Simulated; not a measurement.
# BiBrO (P4/nmm): the host for defect calculations, part 2 of 3

Aim: the runs on the perfect crystal BiBrO (P4/nmm) that a defect calculation needs first.

Plane-wave PAW DFT, PBEsol; single point of the host's primitive cell on a dense mesh (the session's first sound run).

So far: The structure; Primitive cell on a dense mesh; Self-consistent run.

## Step 4: Defect free supercell relaxed from its symmetric sites

This cell, the one that will hold the defects, is built from the relaxed host. Its coarser k-points can move the atoms a little, so it is relaxed from the symmetric sites, as the reference for the test of stability.

This step: plane-wave PAW DFT, PBEsol; relaxation of the defect-free supercell from its symmetric sites.

pristine.symmetric/input.yaml

```yaml
crystal:
  lattice:
    - [11.7152256344, 0.0, 0.0]
    - [0.0, 15.6203008459, 0.0]
    - [0.0, 0.0, 16.6779954654]
  atoms:
    - { symbol: Bi, position: [0.0, 0.125, 0.4248012895] }
    - { symbol: Bi, position: [0.1666666667, 0.0, 0.0751987105] }
    - { symbol: Br, position: [0.1666666667, 0.0, 0.332060629] }
    - { symbol: Br, position: [0.0, 0.125, 0.167939371] }
    - { symbol: O, position: [0.0, 0.0, 0.0] }
    - { symbol: O, position: [0.1666666667, 0.125, 0.0] }
    - { symbol: Bi, position: [0.0, 0.125, 0.9248012895] }
    - { symbol: Bi, position: [0.1666666667, 0.0, 0.5751987105] }
    - { symbol: Br, position: [0.1666666667, 0.0, 0.832060629] }
    - { symbol: Br, position: [0.0, 0.125, 0.667939371] }
    - { symbol: O, position: [0.0, 0.0, 0.5] }
    - { symbol: O, position: [0.1666666667, 0.125, 0.5] }
    - { symbol: Bi, position: [0.0, 0.375, 0.4248012895] }
    - { symbol: Bi, position: [0.1666666667, 0.25, 0.0751987105] }
    - { symbol: Br, position: [0.1666666667, 0.25, 0.332060629] }
    - { symbol: Br, position: [0.0, 0.375, 0.167939371] }
    - { symbol: O, position: [0.0, 0.25, 0.0] }
    - { symbol: O, position: [0.1666666667, 0.375, 0.0] }
    - { symbol: Bi, position: [0.0, 0.375, 0.9248012895] }
    - { symbol: Bi, position: [0.1666666667, 0.25, 0.5751987105] }
    - { symbol: Br, position: [0.1666666667, 0.25, 0.832060629] }
    - { symbol: Br, position: [0.0, 0.375, 0.667939371] }
    - { symbol: O, position: [0.0, 0.25, 0.5] }
    - { symbol: O, position: [0.1666666667, 0.375, 0.5] }
    - { symbol: Bi, position: [0.0, 0.625, 0.4248012895] }
    - { symbol: Bi, position: [0.1666666667, 0.5, 0.0751987105] }
    - { symbol: Br, position: [0.1666666667, 0.5, 0.332060629] }
    - { symbol: Br, position: [0.0, 0.625, 0.167939371] }
    - { symbol: O, position: [0.0, 0.5, 0.0] }
    - { symbol: O, position: [0.1666666667, 0.625, 0.0] }
[... 108 atom lines left out ...]
    - { symbol: Bi, position: [0.6666666667, 0.875, 0.9248012895] }
    - { symbol: Bi, position: [0.8333333333, 0.75, 0.5751987105] }
    - { symbol: Br, position: [0.8333333333, 0.75, 0.832060629] }
    - { symbol: Br, position: [0.6666666667, 0.875, 0.667939371] }
    - { symbol: O, position: [0.6666666667, 0.75, 0.5] }
    - { symbol: O, position: [0.8333333333, 0.875, 0.5] }
basis:
  ecutwfc: 420
  xc_grid: 2
hamiltonian:
  xc: pbesol
kpoints:
  mp_grid: { grid: [1, 1, 1] }
scf:
  occupations: { method: fermi_dirac, width: 0.01 }
  max_iter: 80
output:
  forces: true
relax:
  f_tol: 0.01
  max_steps: 60
  escape_saddle: false
checkpoint:
  write: "../pristine.symmetric.run"
  compress: false
  write_wavefunctions: false
  write_every: 100000
```

Run with:

```console
dft run input.yaml --threads 4 --pin off --max-ram 15073MiB --backend cpu --events-out ev --progress --plain --runs-dir out
```

Numbers of over 12 decimals in the logs are rounded to 6 here.

Output:

```text
[... repeated set-up lines and file paths are left out, and long positions are rounded to six places ...]
[...]
Crystal: 144 atoms, lattice volume = 3051.996 Å³
Basis set: ecut = 420 eV, 59593 PW (Γ), exchange–correlation on 160×216×240 points (8 copies of the dense FFT grid, shifted against one another)
Bands: 816, of which v1, the nominal top of the filled ones, is band 672 counted from 1 (671 counted from 0)
Symmetry: 192 space group operations
[...]
k-points: 1
[...]
SCF iter   1: F=—  HF=-745933.978655 eV  |F-HF|=—  |Δ(HF+E_count)|=         —  Δρ=1.00e-2  dr2=2.72e0  ethr=1.77e-3  ⟨swp⟩=8.0  Hψ=4025  notcnv=0
[...]
SCF iter   7: F=-745933.350490 eV  HF=-745933.350490 eV  |F-HF|=1.20e-8  |Δ(HF+E_count)|=   5.40e-6  Δρ=3.94e-6  dr2=6.53e-7  ethr=1.86e-10  ⟨swp⟩=5.0  Hψ=2571  notcnv=0
SCF 1 converged in 7 iterations: F = -745933.350490 eV  dr2 = 6.53e-7
[...]
relax step   1: F+E_penalty+E_count = -745933.35048956 eV  Δ(F+E_penalty+E_count) = +0.000e0 eV  max|allowed force component| = 3.074e-2 eV/Å  Δτ_max = 0.0000 Å  (7 SCF iters, dr2 threshold 2.50e-6 eV, accepted)
[... the SCF cycles and remarks between the steps are left out from here to the last step ...]
relax step   2: F+E_penalty+E_count = -745933.35283464 eV  Δ(F+E_penalty+E_count) = -2.345e-3 eV  max|allowed force component| = 3.461e-2 eV/Å  Δτ_max = 0.0035 Å  (6 SCF iters, accepted)
SCF iter   1: F=—  HF=-745933.353271 eV  |F-HF|=—  |Δ(HF+E_count)|=         —  Δρ=1.50e-4  dr2=4.46e-4  ethr=1.76e-7  ⟨swp⟩=5.0  Hψ=1985  notcnv=0  defer=136
[...]
SCF iter   5: F=-745933.354428 eV  HF=-745933.354428 eV  |F-HF|=3.63e-8  |Δ(HF+E_count)|=   9.60e-8  Δρ=1.90e-6  dr2=9.21e-8  ethr=7.44e-12  ⟨swp⟩=4.0  Hψ=3214  notcnv=0
SCF 3 converged in 5 iterations: F = -745933.354428 eV  dr2 = 9.21e-8
relax step   3: F+E_penalty+E_count = -745933.35442840 eV  Δ(F+E_penalty+E_count) = -1.594e-3 eV  max|allowed force component| = 2.132e-3 eV/Å  Δτ_max = 0.0017 Å  (5 SCF iters, accepted)
SCF converged after 5 iterations
Free energy (F): -745933.354428 eV
[...]
Internal energy: -745933.354428 eV  (E = F + TS)
E sigma→0 (E₀):  -745933.354428 eV
Fermi energy:    8.130253 eV
[...]
--- Forces (eV/Å), atoms counted from 1 ---
  atom   1  Bi     0.00000000    -0.00000000     0.00163995
  atom   2  Bi     0.00000000     0.00000000    -0.00163995
  atom   3  Br    -0.00000000     0.00000000    -0.00078284
  atom   4  Br    -0.00000000    -0.00000000     0.00078284
  atom   5  O      0.00000000     0.00000000    -0.00213242
  atom   6  O      0.00000000     0.00000000     0.00213242
  atom   7  Bi     0.00000000    -0.00000000     0.00163995
  atom   8  Bi     0.00000000     0.00000000    -0.00163995
  atom   9  Br    -0.00000000     0.00000000    -0.00078284
  atom  10  Br    -0.00000000    -0.00000000     0.00078284
  atom  11  O     -0.00000000     0.00000000    -0.00213242
  atom  12  O      0.00000000    -0.00000000     0.00213242
  atom  13  Bi     0.00000000    -0.00000000     0.00163995
  atom  14  Bi     0.00000000     0.00000000    -0.00163995
  atom  15  Br    -0.00000000     0.00000000    -0.00078284
  atom  16  Br    -0.00000000     0.00000000     0.00078284
  atom  17  O      0.00000000     0.00000000    -0.00213242
  atom  18  O      0.00000000    -0.00000000     0.00213242
  atom  19  Bi     0.00000000    -0.00000000     0.00163995
  atom  20  Bi     0.00000000     0.00000000    -0.00163995
  atom  21  Br    -0.00000000    -0.00000000    -0.00078284
  atom  22  Br    -0.00000000     0.00000000     0.00078284
  atom  23  O     -0.00000000     0.00000000    -0.00213242
  atom  24  O     -0.00000000    -0.00000000     0.00213242
  atom  25  Bi     0.00000000    -0.00000000     0.00163995
  atom  26  Bi     0.00000000     0.00000000    -0.00163995
  atom  27  Br    -0.00000000    -0.00000000    -0.00078284
  atom  28  Br    -0.00000000     0.00000000     0.00078284
  atom  29  O      0.00000000     0.00000000    -0.00213242
  atom  30  O     -0.00000000    -0.00000000     0.00213242
  atom  31  Bi     0.00000000    -0.00000000     0.00163995
  atom  32  Bi     0.00000000     0.00000000    -0.00163995
  atom  33  Br    -0.00000000    -0.00000000    -0.00078284
  atom  34  Br    -0.00000000     0.00000000     0.00078284
  atom  35  O      0.00000000     0.00000000    -0.00213242
  atom  36  O     -0.00000000    -0.00000000     0.00213242
  atom  37  Bi     0.00000000    -0.00000000     0.00163995
  atom  38  Bi     0.00000000     0.00000000    -0.00163995
  atom  39  Br    -0.00000000     0.00000000    -0.00078284
  atom  40  Br    -0.00000000     0.00000000     0.00078284
[...]
atom 133  Bi     0.00000000    -0.00000000     0.00163995
  atom 134  Bi     0.00000000     0.00000000    -0.00163995
  atom 135  Br    -0.00000000    -0.00000000    -0.00078284
  atom 136  Br    -0.00000000    -0.00000000     0.00078284
  atom 137  O     -0.00000000     0.00000000    -0.00213242
  atom 138  O     -0.00000000    -0.00000000     0.00213242
  atom 139  Bi     0.00000000    -0.00000000     0.00163995
  atom 140  Bi     0.00000000     0.00000000    -0.00163995
  atom 141  Br    -0.00000000    -0.00000000    -0.00078284
  atom 142  Br    -0.00000000     0.00000000     0.00078284
  atom 143  O     -0.00000000     0.00000000    -0.00213242
  atom 144  O     -0.00000000    -0.00000000     0.00213242
  max |Σ_I F_I| component: 3.47e-18 eV/Å
--- Relaxed structure (3 steps of the walk, 3 accepted, 0 SCFs on fresh bases) ---
  F+E_penalty+E_count = -745933.35442840 eV   max|allowed force component| = 2.132e-3 eV/Å
  atoms:
    - { symbol: Bi, position: [0, 0.125, 0.424713] }
    - { symbol: Bi, position: [0.166667, 0, 0.075287] }
    - { symbol: Br, position: [0.166667, 0, 0.332196] }
    - { symbol: Br, position: [0, 0.125, 0.167804] }
    - { symbol: O, position: [0, 0, -0.000191] }
    - { symbol: O, position: [0.166667, 0.125, 0.000191] }
    - { symbol: Bi, position: [0, 0.125, 0.924713] }
    - { symbol: Bi, position: [0.166667, 0, 0.575287] }
    - { symbol: Br, position: [0.166667, 0, 0.832196] }
    - { symbol: Br, position: [0, 0.125, 0.667804] }
    - { symbol: O, position: [0, 0, 0.499809] }
    - { symbol: O, position: [0.166667, 0.125, 0.500191] }
    - { symbol: Bi, position: [0, 0.375000, 0.424713] }
    - { symbol: Bi, position: [0.166667, 0.25, 0.075287] }
    - { symbol: Br, position: [0.166667, 0.25, 0.332196] }
    - { symbol: Br, position: [0, 0.375000, 0.167804] }
    - { symbol: O, position: [0, 0.25, -0.000191] }
    - { symbol: O, position: [0.166667, 0.375000, 0.000191] }
    - { symbol: Bi, position: [0, 0.375000, 0.924713] }
    - { symbol: Bi, position: [0.166667, 0.25, 0.575287] }
    - { symbol: Br, position: [0.166667, 0.25, 0.832196] }
    - { symbol: Br, position: [0, 0.375000, 0.667804] }
    - { symbol: O, position: [0, 0.25, 0.499809] }
    - { symbol: O, position: [0.166667, 0.375000, 0.500191] }
    - { symbol: Bi, position: [0, 0.625, 0.424713] }
    - { symbol: Bi, position: [0.166667, 0.5, 0.075287] }
    - { symbol: Br, position: [0.166667, 0.5, 0.332196] }
    - { symbol: Br, position: [0, 0.625, 0.167804] }
    - { symbol: O, position: [0, 0.5, -0.000191] }
    - { symbol: O, position: [0.166667, 0.625, 0.000191] }
    - { symbol: Bi, position: [0, 0.625, 0.924713] }
    - { symbol: Bi, position: [0.166667, 0.5, 0.575287] }
    - { symbol: Br, position: [0.166667, 0.5, 0.832196] }
    - { symbol: Br, position: [0, 0.625, 0.667804] }
    - { symbol: O, position: [0, 0.5, 0.499809] }
    - { symbol: O, position: [0.166667, 0.625, 0.500191] }
    - { symbol: Bi, position: [0, 0.875, 0.424713] }
    - { symbol: Bi, position: [0.166667, 0.750000, 0.075287] }
    - { symbol: Br, position: [0.166667, 0.750000, 0.332196] }
    - { symbol: Br, position: [0, 0.875, 0.167804] }
    - { symbol: O, position: [0, 0.750000, -0.000191] }
    - { symbol: O, position: [0.166667, 0.875, 0.000191] }
    - { symbol: Bi, position: [0, 0.875, 0.924713] }
    - { symbol: Bi, position: [0.166667, 0.750000, 0.575287] }
    - { symbol: Br, position: [0.166667, 0.750000, 0.832196] }
    - { symbol: Br, position: [0, 0.875, 0.667804] }
    - { symbol: O, position: [0, 0.750000, 0.499809] }
    - { symbol: O, position: [0.166667, 0.875, 0.500191] }
    - { symbol: Bi, position: [0.333333, 0.125, 0.424713] }
    - { symbol: Bi, position: [0.5, 0, 0.075287] }
    - { symbol: Br, position: [0.5, 0, 0.332196] }
    - { symbol: Br, position: [0.333333, 0.125, 0.167804] }
    - { symbol: O, position: [0.333333, 0, -0.000191] }
    - { symbol: O, position: [0.5, 0.125, 0.000191] }
    - { symbol: Bi, position: [0.333333, 0.125, 0.924713] }
    - { symbol: Bi, position: [0.5, 0, 0.575287] }
    - { symbol: Br, position: [0.5, 0, 0.832196] }
    - { symbol: Br, position: [0.333333, 0.125, 0.667804] }
    - { symbol: O, position: [0.333333, 0, 0.499809] }
    - { symbol: O, position: [0.5, 0.125, 0.500191] }
    - { symbol: Bi, position: [0.333333, 0.375000, 0.424713] }
    - { symbol: Bi, position: [0.5, 0.25, 0.075287] }
    - { symbol: Br, position: [0.5, 0.25, 0.332196] }
    - { symbol: Br, position: [0.333333, 0.375000, 0.167804] }
    - { symbol: O, position: [0.333333, 0.25, -0.000191] }
    - { symbol: O, position: [0.5, 0.375000, 0.000191] }
    - { symbol: Bi, position: [0.333333, 0.375000, 0.924713] }
    - { symbol: Bi, position: [0.5, 0.25, 0.575287] }
    - { symbol: Br, position: [0.5, 0.25, 0.832196] }
    - { symbol: Br, position: [0.333333, 0.375000, 0.667804] }
    - { symbol: O, position: [0.333333, 0.25, 0.499809] }
    - { symbol: O, position: [0.5, 0.375000, 0.500191] }
    - { symbol: Bi, position: [0.333333, 0.625, 0.424713] }
    - { symbol: Bi, position: [0.5, 0.5, 0.075287] }
    - { symbol: Br, position: [0.5, 0.5, 0.332196] }
    - { symbol: Br, position: [0.333333, 0.625, 0.167804] }
    - { symbol: O, position: [0.333333, 0.5, -0.000191] }
    - { symbol: O, position: [0.5, 0.625, 0.000191] }
    - { symbol: Bi, position: [0.333333, 0.625, 0.924713] }
    - { symbol: Bi, position: [0.5, 0.5, 0.575287] }
    - { symbol: Br, position: [0.5, 0.5, 0.832196] }
    - { symbol: Br, position: [0.333333, 0.625, 0.667804] }
    - { symbol: O, position: [0.333333, 0.5, 0.499809] }
    - { symbol: O, position: [0.5, 0.625, 0.500191] }
    - { symbol: Bi, position: [0.333333, 0.875, 0.424713] }
    - { symbol: Bi, position: [0.5, 0.750000, 0.075287] }
    - { symbol: Br, position: [0.5, 0.750000, 0.332196] }
    - { symbol: Br, position: [0.333333, 0.875, 0.167804] }
    - { symbol: O, position: [0.333333, 0.750000, -0.000191] }
    - { symbol: O, position: [0.5, 0.875, 0.000191] }
    - { symbol: Bi, position: [0.333333, 0.875, 0.924713] }
    - { symbol: Bi, position: [0.5, 0.750000, 0.575287] }
    - { symbol: Br, position: [0.5, 0.750000, 0.832196] }
    - { symbol: Br, position: [0.333333, 0.875, 0.667804] }
    - { symbol: O, position: [0.333333, 0.750000, 0.499809] }
    - { symbol: O, position: [0.5, 0.875, 0.500191] }
    - { symbol: Bi, position: [0.666667, 0.125, 0.424713] }
    - { symbol: Bi, position: [0.833333, 0, 0.075287] }
    - { symbol: Br, position: [0.833333, 0, 0.332196] }
    - { symbol: Br, position: [0.666667, 0.125, 0.167804] }
    - { symbol: O, position: [0.666667, 0, -0.000191] }
    - { symbol: O, position: [0.833333, 0.125, 0.000191] }
    - { symbol: Bi, position: [0.666667, 0.125, 0.924713] }
    - { symbol: Bi, position: [0.833333, 0, 0.575287] }
    - { symbol: Br, position: [0.833333, 0, 0.832196] }
    - { symbol: Br, position: [0.666667, 0.125, 0.667804] }
    - { symbol: O, position: [0.666667, 0, 0.499809] }
    - { symbol: O, position: [0.833333, 0.125, 0.500191] }
    - { symbol: Bi, position: [0.666667, 0.375000, 0.424713] }
    - { symbol: Bi, position: [0.833333, 0.25, 0.075287] }
    - { symbol: Br, position: [0.833333, 0.25, 0.332196] }
    - { symbol: Br, position: [0.666667, 0.375000, 0.167804] }
    - { symbol: O, position: [0.666667, 0.25, -0.000191] }
    - { symbol: O, position: [0.833333, 0.375000, 0.000191] }
    - { symbol: Bi, position: [0.666667, 0.375000, 0.924713] }
    - { symbol: Bi, position: [0.833333, 0.25, 0.575287] }
    - { symbol: Br, position: [0.833333, 0.25, 0.832196] }
    - { symbol: Br, position: [0.666667, 0.375000, 0.667804] }
    - { symbol: O, position: [0.666667, 0.25, 0.499809] }
    - { symbol: O, position: [0.833333, 0.375000, 0.500191] }
    - { symbol: Bi, position: [0.666667, 0.625, 0.424713] }
    - { symbol: Bi, position: [0.833333, 0.5, 0.075287] }
    - { symbol: Br, position: [0.833333, 0.5, 0.332196] }
    - { symbol: Br, position: [0.666667, 0.625, 0.167804] }
    - { symbol: O, position: [0.666667, 0.5, -0.000191] }
    - { symbol: O, position: [0.833333, 0.625, 0.000191] }
    - { symbol: Bi, position: [0.666667, 0.625, 0.924713] }
    - { symbol: Bi, position: [0.833333, 0.5, 0.575287] }
    - { symbol: Br, position: [0.833333, 0.5, 0.832196] }
    - { symbol: Br, position: [0.666667, 0.625, 0.667804] }
    - { symbol: O, position: [0.666667, 0.5, 0.499809] }
    - { symbol: O, position: [0.833333, 0.625, 0.500191] }
    - { symbol: Bi, position: [0.666667, 0.875, 0.424713] }
    - { symbol: Bi, position: [0.833333, 0.750000, 0.075287] }
    - { symbol: Br, position: [0.833333, 0.750000, 0.332196] }
    - { symbol: Br, position: [0.666667, 0.875, 0.167804] }
    - { symbol: O, position: [0.666667, 0.750000, -0.000191] }
    - { symbol: O, position: [0.833333, 0.875, 0.000191] }
    - { symbol: Bi, position: [0.666667, 0.875, 0.924713] }
    - { symbol: Bi, position: [0.833333, 0.750000, 0.575287] }
    - { symbol: Br, position: [0.833333, 0.750000, 0.832196] }
    - { symbol: Br, position: [0.666667, 0.875, 0.667804] }
    - { symbol: O, position: [0.666667, 0.750000, 0.499809] }
    - { symbol: O, position: [0.833333, 0.875, 0.500191] }
```

It took 3.1 min on 4 threads of Arm Neoverse V1, shared host; peak memory 5.4 GiB; 12 min of CPU time.

Hardly anything moved in the relaxation; the energy changed by under 0.2 meV an atom.

(Part 2 of 3 ends here.)

[Logs are printed without paths, hosts, clocks, repeated set-up lines and the standing remarks that a program may print on its own settings, such as how far it seeks lower states.]

[Hosts, paths, dates, database ids (printed as entryN), source tags and the programs' standing remarks are cut or masked in the printed files.]

[Runs of the host that timed out are not shown.]

[For some hosts the program warned that the k-mesh of the response run may be too coarse for force constants and the static dielectric constant; such warnings are not always shown.]

[The program warned that the k-mesh of a response run behind this text may be too coarse: force constants, and the static dielectric constant and all else formed from them, are not shown converged.]
